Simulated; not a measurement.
**Charge state −4 of V_Si in ThSiO4 (I4_1/amd)**

How does the lattice of ThSiO4 (I4_1/amd) respond to V_Si at charge −4, and which states lie at the filling edge? The model is a cell of 48 host atoms with 1 Si taken out.

Program: an electronic-structure code. Level of theory: plane-wave PAW DFT, PBEsol and r2SCAN; relaxation and single points of a defect supercell at fixed charge in a uniform background. Results are calculated unless marked as measured.

**1. Starting point**

The cell holds 47 atoms: 8 Th, 7 Si and 32 O. Its edges and angles: a = 9.515 Å, b = 9.515 Å, c = 10.083 Å, α = 58.0°, β = 58.0°, γ = 64.0°. It derives from ThSiO4 (space group I4_1/amd). Nearest the centre at fractional (0.500, 0.500, 0.500): O30 at 1.64 Å, O17 at 1.64 Å, O46 at 1.64 Å, O33 at 1.64 Å, Th4 at 3.15 Å, Th2 at 3.15 Å, O37 at 3.49 Å, O40 at 3.49 Å. The cell carries charge −4.

Screening for the image-charge correction: ε∞ = (3.70, 3.70, 3.93), ε0 = (13.47, 13.47, 11.97), from a response run on this crystal (DFPT, PBEsol) at that run's own cell.

The cell's shortest repeat is 9.5 Å.

**2. Relaxing the atoms, PBEsol**

Each atom starts 0.05 Å or so off its site in a random direction: a symmetric start keeps its symmetry, and would miss off-centre moves and Jahn–Teller distortions. Forces are taken at the zone centre alone. The cell holds 4 electrons more than the neutral one, with a uniform background that keeps it neutral on the whole.

The input, qm4.relax/input.yaml:

```yaml
crystal:
  lattice:
    - [0.0, 7.12975487, 6.30160584]
    - [7.12975487, 0.0, 6.30160584]
    - [7.12975487, 7.12975487, 0.0]
  atoms:
    - { symbol: Th, position: [0.0, 0.0, 0.5] }
    - { symbol: Th, position: [0.25, 0.25, 0.75] }
    - { symbol: Th, position: [0.5, 0.5, 0.0] }
    - { symbol: Th, position: [0.75, 0.75, 0.25] }
    - { symbol: Th, position: [0.125, 0.625, 0.375] }
    - { symbol: Th, position: [0.375, 0.875, 0.625] }
    - { symbol: Th, position: [0.625, 0.125, 0.875] }
    - { symbol: Th, position: [0.875, 0.375, 0.125] }
    - { symbol: Si, position: [0.0, 0.0, 0.0] }
    - { symbol: Si, position: [0.25, 0.25, 0.25] }
    - { symbol: Si, position: [0.75, 0.75, 0.75] }
    - { symbol: Si, position: [0.125, 0.625, 0.875] }
    - { symbol: Si, position: [0.375, 0.875, 0.125] }
    - { symbol: Si, position: [0.625, 0.125, 0.375] }
    - { symbol: Si, position: [0.875, 0.375, 0.625] }
    - { symbol: O, position: [0.24484005, 0.42207044, 0.25515995] }
    - { symbol: O, position: [0.49484005, 0.67207044, 0.50515995] }
    - { symbol: O, position: [0.74484005, 0.92207044, 0.75515995] }
    - { symbol: O, position: [0.99484005, 0.17207044, 0.00515995] }
    - { symbol: O, position: [0.11984005, 0.79707044, 0.70292956] }
    - { symbol: O, position: [0.36984005, 0.04707044, 0.95292956] }
    - { symbol: O, position: [0.61984005, 0.29707044, 0.20292956] }
    - { symbol: O, position: [0.86984005, 0.54707044, 0.45292956] }
    - { symbol: O, position: [0.04707044, 0.36984005, 0.63015995] }
    - { symbol: O, position: [0.29707044, 0.61984005, 0.88015995] }
    - { symbol: O, position: [0.54707044, 0.86984005, 0.13015995] }
    - { symbol: O, position: [0.79707044, 0.11984005, 0.38015995] }
    - { symbol: O, position: [0.17207044, 0.99484005, 0.82792956] }
    - { symbol: O, position: [0.42207044, 0.24484005, 0.07792956] }
    - { symbol: O, position: [0.67207044, 0.49484005, 0.32792956] }
    - { symbol: O, position: [0.92207044, 0.74484005, 0.57792956] }
    - { symbol: O, position: [0.07792956, 0.25515995, 0.24484005] }
    - { symbol: O, position: [0.32792956, 0.50515995, 0.49484005] }
    - { symbol: O, position: [0.57792956, 0.75515995, 0.74484005] }
    - { symbol: O, position: [0.82792956, 0.00515995, 0.99484005] }
    - { symbol: O, position: [0.20292956, 0.88015995, 0.29707044] }
    - { symbol: O, position: [0.45292956, 0.13015995, 0.54707044] }
    - { symbol: O, position: [0.70292956, 0.38015995, 0.79707044] }
    - { symbol: O, position: [0.95292956, 0.63015995, 0.04707044] }
    - { symbol: O, position: [0.13015995, 0.45292956, 0.86984005] }
    - { symbol: O, position: [0.38015995, 0.70292956, 0.11984005] }
    - { symbol: O, position: [0.63015995, 0.95292956, 0.36984005] }
    - { symbol: O, position: [0.88015995, 0.20292956, 0.61984005] }
    - { symbol: O, position: [0.00515995, 0.82792956, 0.17207044] }
    - { symbol: O, position: [0.25515995, 0.07792956, 0.42207044] }
    - { symbol: O, position: [0.50515995, 0.32792956, 0.67207044] }
    - { symbol: O, position: [0.75515995, 0.57792956, 0.92207044] }
  host:
    repeats: [1, 1, 1]
    atoms:
      - { symbol: Th, position: [0.0, 0.0, 0.5] }
      - { symbol: Th, position: [0.25, 0.25, 0.75] }
      # ... 46 more atoms of the perfect host
total_charge: -4
basis:
  ecutwfc: 420
  xc_grid: 2
hamiltonian:
  xc: pbesol
kpoints:
  mp_grid: { grid: [1, 1, 1] }
scf:
  occupations: { method: fixed }
  max_iter: 80
output:
  forces: true
  charged_corrections:
    epsilon: [3.7, 3.7, 3.93]
    static_epsilon: [13.47, 13.47, 11.97]
    defect_position: [0.5, 0.5, 0.5]
relax:
  f_tol: 0.02
  max_steps: 80
  random_displacement: { amplitude: 0.05, seed: 452 }
checkpoint:
  write: "../qm4.relax.run"
  compress: false
  write_wavefunctions: true
  write_every: 100000
```

Run with:

```console
> dft run input.yaml --threads 4 --pin off --max-ram 7536MiB --backend cpu --events-out ev --progress --plain --runs-dir out
```

Numbers of over 12 decimals in the logs are rounded to 6 here.

Output:

```text
[... repeated set-up lines and file paths are left out, and long positions are rounded to six places ...]
Engine: dft, aarch64-unknown-linux-gnu
Pseudopotentials: kind: paw
Pseudopotential: Th, paw, valence charge 12, recommended cutoff 420 eV (normal), Th.paw
Pseudopotential: Si, paw, valence charge 4, recommended cutoff 420 eV (normal), Si.paw
Pseudopotential: O, paw, valence charge 6, recommended cutoff 420 eV (normal), O.paw
Functional definition: PBEsol
  exchange = pbesol_x
  correlation = pbesol_c
Crystal: 47 atoms, lattice volume = 640.664 Å³
Basis set: ecut = 420 eV, 12505 PW (Γ), exchange–correlation on 128×128×144 points (8 copies of the dense FFT grid, shifted against one another)
Bands: 207, of which v1, the nominal top of the filled ones, is band 160 counted from 1 (159 counted from 0)
Symmetry: 1 space group operations
k-points: 1
Non-local potential: Th, projectors of the file, l = 0: 3, l = 1: 2, l = 2: 2, l = 3: 3
Non-local potential: Si, projectors of the file, l = 0: 2, l = 1: 2, l = 2: 2
Non-local potential: O, projectors of the file, l = 0: 2, l = 1: 2, l = 2: 1
PAW form: soft (Blöchl's): semilocal exchange-correlation on the pseudo side does not see the compensation charge
PAW frozen core: Th, regenerated for the run's functional, and the local potential with it (the file was generated under x = pbe(κ = 0.804, μ = 0.219515), c = pbe(β = 0.066725))
PAW frozen core: Si, regenerated for the run's functional, and the local potential with it (the file was generated under x = pbe(κ = 0.804, μ = 0.219515), c = pbe(β = 0.066725))
PAW frozen core: O, regenerated for the run's functional, and the local potential with it (the file was generated under x = pbe(κ = 0.804, μ = 0.219515), c = pbe(β = 0.066725))
PAW one-centre angular grid: Th, 590 points (default); XC on 64 Gauss nodes
PAW one-centre angular grid: Si, 110 points (default); XC on 64 Gauss nodes
PAW one-centre angular grid: O, 110 points (default); XC on 64 Gauss nodes
Initial density: superposition of atomic densities (neutral atoms scaled as one to the charged cell's electrons: chi_scale 0, normalization atom), corrected by the library's trained network
Initial wavefunctions: pseudopotential atomic-orbital guess
Functional: x = pbesol(κ = 0.804, μ = 0.123457), c = pbesol(β = 0.046)
SCF iter   1: F=—  HF=-126779.623320 eV  |F-HF|=—  |Δ(HF+E_count)|=         —  Δρ=4.65e-2  dr2=1.88e1  ethr=1.77e-3  ⟨swp⟩=6.0  Hψ=762  notcnv=0  defer=45
preconditioner: auto → Resta (q_TF=auto, 2.430 Å⁻¹)  ε∞=5.0  [insulator: Δε(μ)=3.517 eV  Ē_g=12.818 eV  n_scr=160 (ndim 8)  ℏωp=25.6 eV  f_vac=0.034  ε∞_Penn≈5.0]
SCF iter   2: F=—  HF=-126775.541971 eV  |F-HF|=—  |Δ(HF+E_count)|=    4.08e0  Δρ=2.05e-2  dr2=2.10e0  ethr=1.77e-3  ⟨swp⟩=3.0  Hψ=380  notcnv=0  defer=45
SCF iter   3: F=—  HF=-126775.105059 eV  |F-HF|=—  |Δ(HF+E_count)|=   4.37e-1  Δρ=6.49e-3  dr2=1.11e0  ethr=6.55e-4  ⟨swp⟩=2.0  Hψ=348  notcnv=0  defer=45
SCF iter   4: F=—  HF=-126774.944127 eV  |F-HF|=—  |Δ(HF+E_count)|=   1.61e-1  Δρ=9.10e-3  dr2=5.08e-1  ethr=3.47e-4  ⟨swp⟩=3.0  Hψ=321  notcnv=0  defer=44
SCF iter   5: F=—  HF=-126774.817360 eV  |F-HF|=—  |Δ(HF+E_count)|=   1.27e-1  Δρ=2.27e-3  dr2=3.89e-2  ethr=1.59e-4  ⟨swp⟩=3.0  Hψ=294  notcnv=0  defer=44
SCF iter   6: F=—  HF=-126774.813455 eV  |F-HF|=—  |Δ(HF+E_count)|=   3.91e-3  Δρ=1.00e-3  dr2=6.73e-3  ethr=1.22e-5  ⟨swp⟩=3.0  Hψ=340  notcnv=0  defer=45
SCF iter   7: F=—  HF=-126774.813702 eV  |F-HF|=—  |Δ(HF+E_count)|=   2.47e-4  Δρ=3.01e-4  dr2=6.89e-4  ethr=2.10e-6  ⟨swp⟩=2.0  Hψ=286  notcnv=0  defer=45
SCF iter   8: F=—  HF=-126774.813802 eV  |F-HF|=—  |Δ(HF+E_count)|=   1.00e-4  Δρ=1.17e-4  dr2=9.00e-5  ethr=2.15e-7  ⟨swp⟩=2.0  Hψ=289  notcnv=0  defer=45
SCF iter   9: F=—  HF=-126774.813835 eV  |F-HF|=—  |Δ(HF+E_count)|=   3.24e-5  Δρ=5.27e-5  dr2=2.24e-5  ethr=2.81e-8  ⟨swp⟩=2.0  Hψ=297  notcnv=0  defer=45
SCF iter  10: F=-126774.813840 eV  HF=-126774.813841 eV  |F-HF|=5.10e-7  |Δ(HF+E_count)|=   6.01e-6  Δρ=2.09e-5  dr2=3.29e-6  ethr=3.12e-9  ⟨swp⟩=5.0  Hψ=640  notcnv=0
SCF 1 converged in 10 iterations: F = -126774.813840 eV  dr2 = 3.29e-6
  greatest PAW one-centre occupation: 0.980 electrons in one spin orbital (limit 2), on the Th atom at site 0 (counted from 0), in its partial waves of l = 0
relax step   1: F+E_penalty+E_count = -126774.81384032 eV  Δ(F+E_penalty+E_count) = +0.000e0 eV  max|allowed force component| = 7.328e0 eV/Å  Δτ_max = 0.0000 Å  (10 SCF iters, dr2 threshold 1.00e-5 eV, accepted)
[... the SCF cycles and remarks between the steps are left out from here to the last step ...]
relax step   2: F+E_penalty+E_count = -126780.99016137 eV  Δ(F+E_penalty+E_count) = -6.176e0 eV  max|allowed force component| = 1.777e0 eV/Å  Δτ_max = 0.1950 Å  (8 SCF iters, dr2 threshold 1.00e-4 eV, accepted)
relax step   3: F+E_penalty+E_count = -126782.31102978 eV  Δ(F+E_penalty+E_count) = -1.321e0 eV  max|allowed force component| = 6.780e-1 eV/Å  Δτ_max = 0.2000 Å  (6 SCF iters, dr2 threshold 1.00e-4 eV, accepted)
relax step   4: F+E_penalty+E_count = -126782.40706115 eV  Δ(F+E_penalty+E_count) = -9.603e-2 eV  max|allowed force component| = 3.467e-1 eV/Å  Δτ_max = 0.0607 Å  (6 SCF iters, dr2 threshold 2.87e-5 eV, accepted)
relax step   5: F+E_penalty+E_count = -126782.42618263 eV  Δ(F+E_penalty+E_count) = -1.912e-2 eV  max|allowed force component| = 1.575e-2 eV/Å  Δτ_max = 0.0364 Å  (5 SCF iters, dr2 threshold 1.75e-5 eV, accepted)
iter 1 solved again at ethr=3.25e-9 eV; its pass at ethr=3.10e-3 eV (dr2=1.04e-5 eV) is discarded
SCF iter   1: F=—  HF=-126782.426193 eV  |F-HF|=—  |Δ(HF+E_count)|=         —  Δρ=4.24e-5  dr2=1.04e-5  ethr=3.25e-9  ⟨swp⟩=1.0  Hψ=479  notcnv=0  defer=43
SCF iter   2: F=—  HF=-126782.426185 eV  |F-HF|=—  |Δ(HF+E_count)|=   8.14e-6  Δρ=1.85e-5  dr2=2.88e-6  ethr=3.25e-9  ⟨swp⟩=2.0  Hψ=297  notcnv=0  defer=43
SCF iter   3: F=—  HF=-126782.426186 eV  |F-HF|=—  |Δ(HF+E_count)|=   9.00e-7  Δρ=1.13e-5  dr2=1.22e-6  ethr=9.00e-10  ⟨swp⟩=2.0  Hψ=182  notcnv=0  defer=43
SCF iter   4: F=—  HF=-126782.426187 eV  |F-HF|=—  |Δ(HF+E_count)|=   7.94e-7  Δρ=5.16e-6  dr2=1.53e-7  ethr=3.82e-10  ⟨swp⟩=2.0  Hψ=279  notcnv=0  defer=43
SCF iter   5: F=-126782.426187 eV  HF=-126782.426187 eV  |F-HF|=5.66e-9  |Δ(HF+E_count)|=   2.20e-8  Δρ=1.51e-6  dr2=9.96e-9  ethr=3.13e-11  ⟨swp⟩=5.0  Hψ=638  notcnv=0
SCF 6 converged in 5 iterations: F = -126782.426187 eV  dr2 = 9.96e-9
relax step   6: F+E_penalty+E_count = -126782.42618666 eV  Δ(F+E_penalty+E_count) = -4.029e-6 eV  max|allowed force component| = 1.534e-2 eV/Å  Δτ_max = 0.0000 Å  (5 SCF iters, accepted)
NSCF: frozen V_eff on 1 k-points
the band table was solved once a step of the walk had ended and its energy, with any forces and stress, was formed, with the checks that follow a solve (1056 applications of the Hamiltonian). They found nothing against the state; [...]
SCF converged after 5 iterations
Free energy (F): -126782.426187 eV
Harris-Foulkes:  -126782.426187 eV  (|F-HF|=5.66e-9)
Internal energy: -126782.426187 eV  (E = F + TS)
E sigma→0 (E₀):  -126782.426187 eV
Fermi energy:    7.955193 eV
--- Per-component energies (eV) ---
  E_band       = -452.506578
  E_kinetic    = 7875.228500
  E_local      = -15984.545501  (includes V_loc(G=0)·N_el)
  E_nonlocal   = 3011.496277
  E_hartree    = 5522.284301
  E_xc         = -5877.719270
  E_vxc        = -4838.280138  (∫ρ·V_xc dr)
  E_paw        = -103376.617863  (= ΣΔE_a)
  E_vpaw       = -1561.052805  (= ΣTr[D̂ρ^β])
  E_aug_tail   = 0.079649  (compensation charges beyond the density's cutoff)
  E_ewald      = -17955.081047
  E_core_change = 2.448767  (= ΣΔE_core)
  E_smearing   = -0.000000  (= −TS)
  E_closure    = -0.000000  (closes the sum)
  E_deformation_potential = -68.663350  (in the stress; not in F)
  Σ components = -126782.426187   (vs F -126782.426187, Δ=0.00e0)
--- Forces (eV/Å), atoms counted from 1 ---
  atom   1  Th     0.00014992     0.00126920     0.00221488
  atom   2  Th     0.00017353    -0.00012643    -0.00284827
  [... 1 atom left out ...]
  atom   4  Th    -0.00004569     0.00036738     0.00252734
  [... 12 atoms left out ...]
  atom  17  O     -0.00065367     0.00103337    -0.00612837
  [... 5 atoms left out ...]
  atom  23  O     -0.00116837     0.00261375    -0.00309443
  [... 2 atoms left out ...]
  atom  26  O     -0.00001223    -0.00286899    -0.00439939
  [... 3 atoms left out ...]
  atom  30  O     -0.00171328     0.00004751    -0.00602018
  [... 2 atoms left out ...]
  atom  33  O      0.00016094    -0.00229284     0.00422876
  [... 3 atoms left out ...]
  atom  37  O     -0.00173238     0.00023072     0.00394046
  [... 2 atoms left out ...]
  atom  40  O      0.00216823     0.00096433     0.00238882
  [... 5 atoms left out ...]
  atom  46  O      0.00028803    -0.00051783     0.00445747
  [... 1 atom left out ...]
  max |Σ_I F_I| component: 9.44e-6 eV/Å
--- Charged-cell corrections in eV (Makov–Payne, q = -4.000 e, ε = [13.470, 13.470, 11.970]) ---
  F (periodic)     = -126782.426187  (uncorrected; the corrections below are reported, never added to it)
  E_corr1          = +2.980188  (monopole, q²α_M/2ε̄L, of the cell on which ε is isotropic)
  F Makov-Payne    = -126779.445999  (F + E_corr1; no measured alignment; for a localised charge, not one spread in a band: unchecked)
  no potential alignment in this run, which stands beside a crystal: run the host's input off dft write-host-input, and read the two finished runs by dft place-levels (neither reads a slab, a wire or a sheet, whose cell leaves a vacuum)
--- Band table (eV) ---
  k-point 0: bands = ["-29.5511", "-29.5501", "-28.6662", "-28.6614", [... 199 left out ...] "13.8720", "13.8721", "13.9206", "13.9268"]
--- Relaxed structure (6 steps of the walk, 6 accepted, 0 SCFs on fresh bases) ---
  F+E_penalty+E_count = -126782.42618666 eV   max|allowed force component| = 1.534e-2 eV/Å
  atoms:
    - { symbol: Th, position: [-0.000331, 0.000182, 0.499930] }
    - { symbol: Th, position: [0.266885, 0.267051, 0.732953] }
    [... 1 atom left out ...]
    - { symbol: Th, position: [0.732822, 0.732998, 0.267012] }
    [... 12 atoms left out ...]
    - { symbol: O, position: [0.501226, 0.709292, 0.498409] }
    [... 5 atoms left out ...]
    - { symbol: O, position: [0.864764, 0.539503, 0.460699] }
    [... 2 atoms left out ...]
    - { symbol: O, position: [0.539232, 0.865101, 0.134962] }
    [... 3 atoms left out ...]
    - { symbol: O, position: [0.709011, 0.501524, 0.290811] }
    [... 2 atoms left out ...]
    - { symbol: O, position: [0.290740, 0.498517, 0.501434] }
    [... 3 atoms left out ...]
    - { symbol: O, position: [0.460374, 0.135041, 0.539328] }
    [... 2 atoms left out ...]
    - { symbol: O, position: [0.134685, 0.460768, 0.864864] }
    [... 5 atoms left out ...]
    - { symbol: O, position: [0.498371, 0.290865, 0.709156] }
    [... 1 atom left out ...]
```

Elapsed: 16 s, on 4 threads of Arm Neoverse V2, shared host; peak memory 0.73 GiB; 60 s of CPU time.

The steps of the relaxation:

```csv
step,energy less that of the first step (eV),largest force component (eV/Å)
1,0.0000,7.3276
2,-6.1763,1.7775
3,-7.4972,0.6780
4,-7.5932,0.3467
5,-7.6123,0.0158
6,-7.6123,0.0153
```

The atoms that moved most (Å, from the sites as typed, ahead of the random displacement, the mean shift of all atoms taken out):

| atom | dx | dy | dz | length |
| --- | --- | --- | --- | --- |
| O46 | 0.000 | 0.218 | -0.275 | 0.351 |
| O30 | -0.217 | 0.001 | 0.276 | 0.351 |
| O17 | 0.217 | -0.001 | 0.276 | 0.351 |
| O33 | -0.001 | -0.216 | -0.275 | 0.350 |
| Th2 | 0.000 | 0.001 | 0.215 | 0.215 |
| Th4 | 0.000 | 0.001 | -0.215 | 0.215 |
| O39 | 0.000 | 0.000 | 0.129 | 0.129 |
| O21 | 0.001 | 0.000 | -0.129 | 0.129 |

The largest force component ends at 0.0153 eV/Å, within the tolerance of 0.02 eV/Å. The energy fell by 7.61 eV, counted from the randomly displaced start.

The atoms nearest to the centre after the run:

```
atom  distance (Å)
 O30         1.988
 O17         1.988
 O46         1.988
 O33         1.990
 Th4         2.935
 Th2         2.937
 O23         3.446
 O26         3.448
 O40         3.448
 O37         3.448
```

(Part 1 of 2 ends here.)

[Logs are printed without paths, hosts, clocks, repeated set-up lines and the standing remarks that a program may print on its own settings, such as how far it seeks lower states.]

[Hosts, paths, dates, database ids (printed as entryN), source tags and the programs' standing remarks are cut or masked in the printed files.]

[A defect's name tells the site on which it was built; relaxed atoms can leave that site.]

[For some hosts the program warned that the k-mesh of the response run may be too coarse for force constants and the static dielectric constant; such warnings are not shown here.]
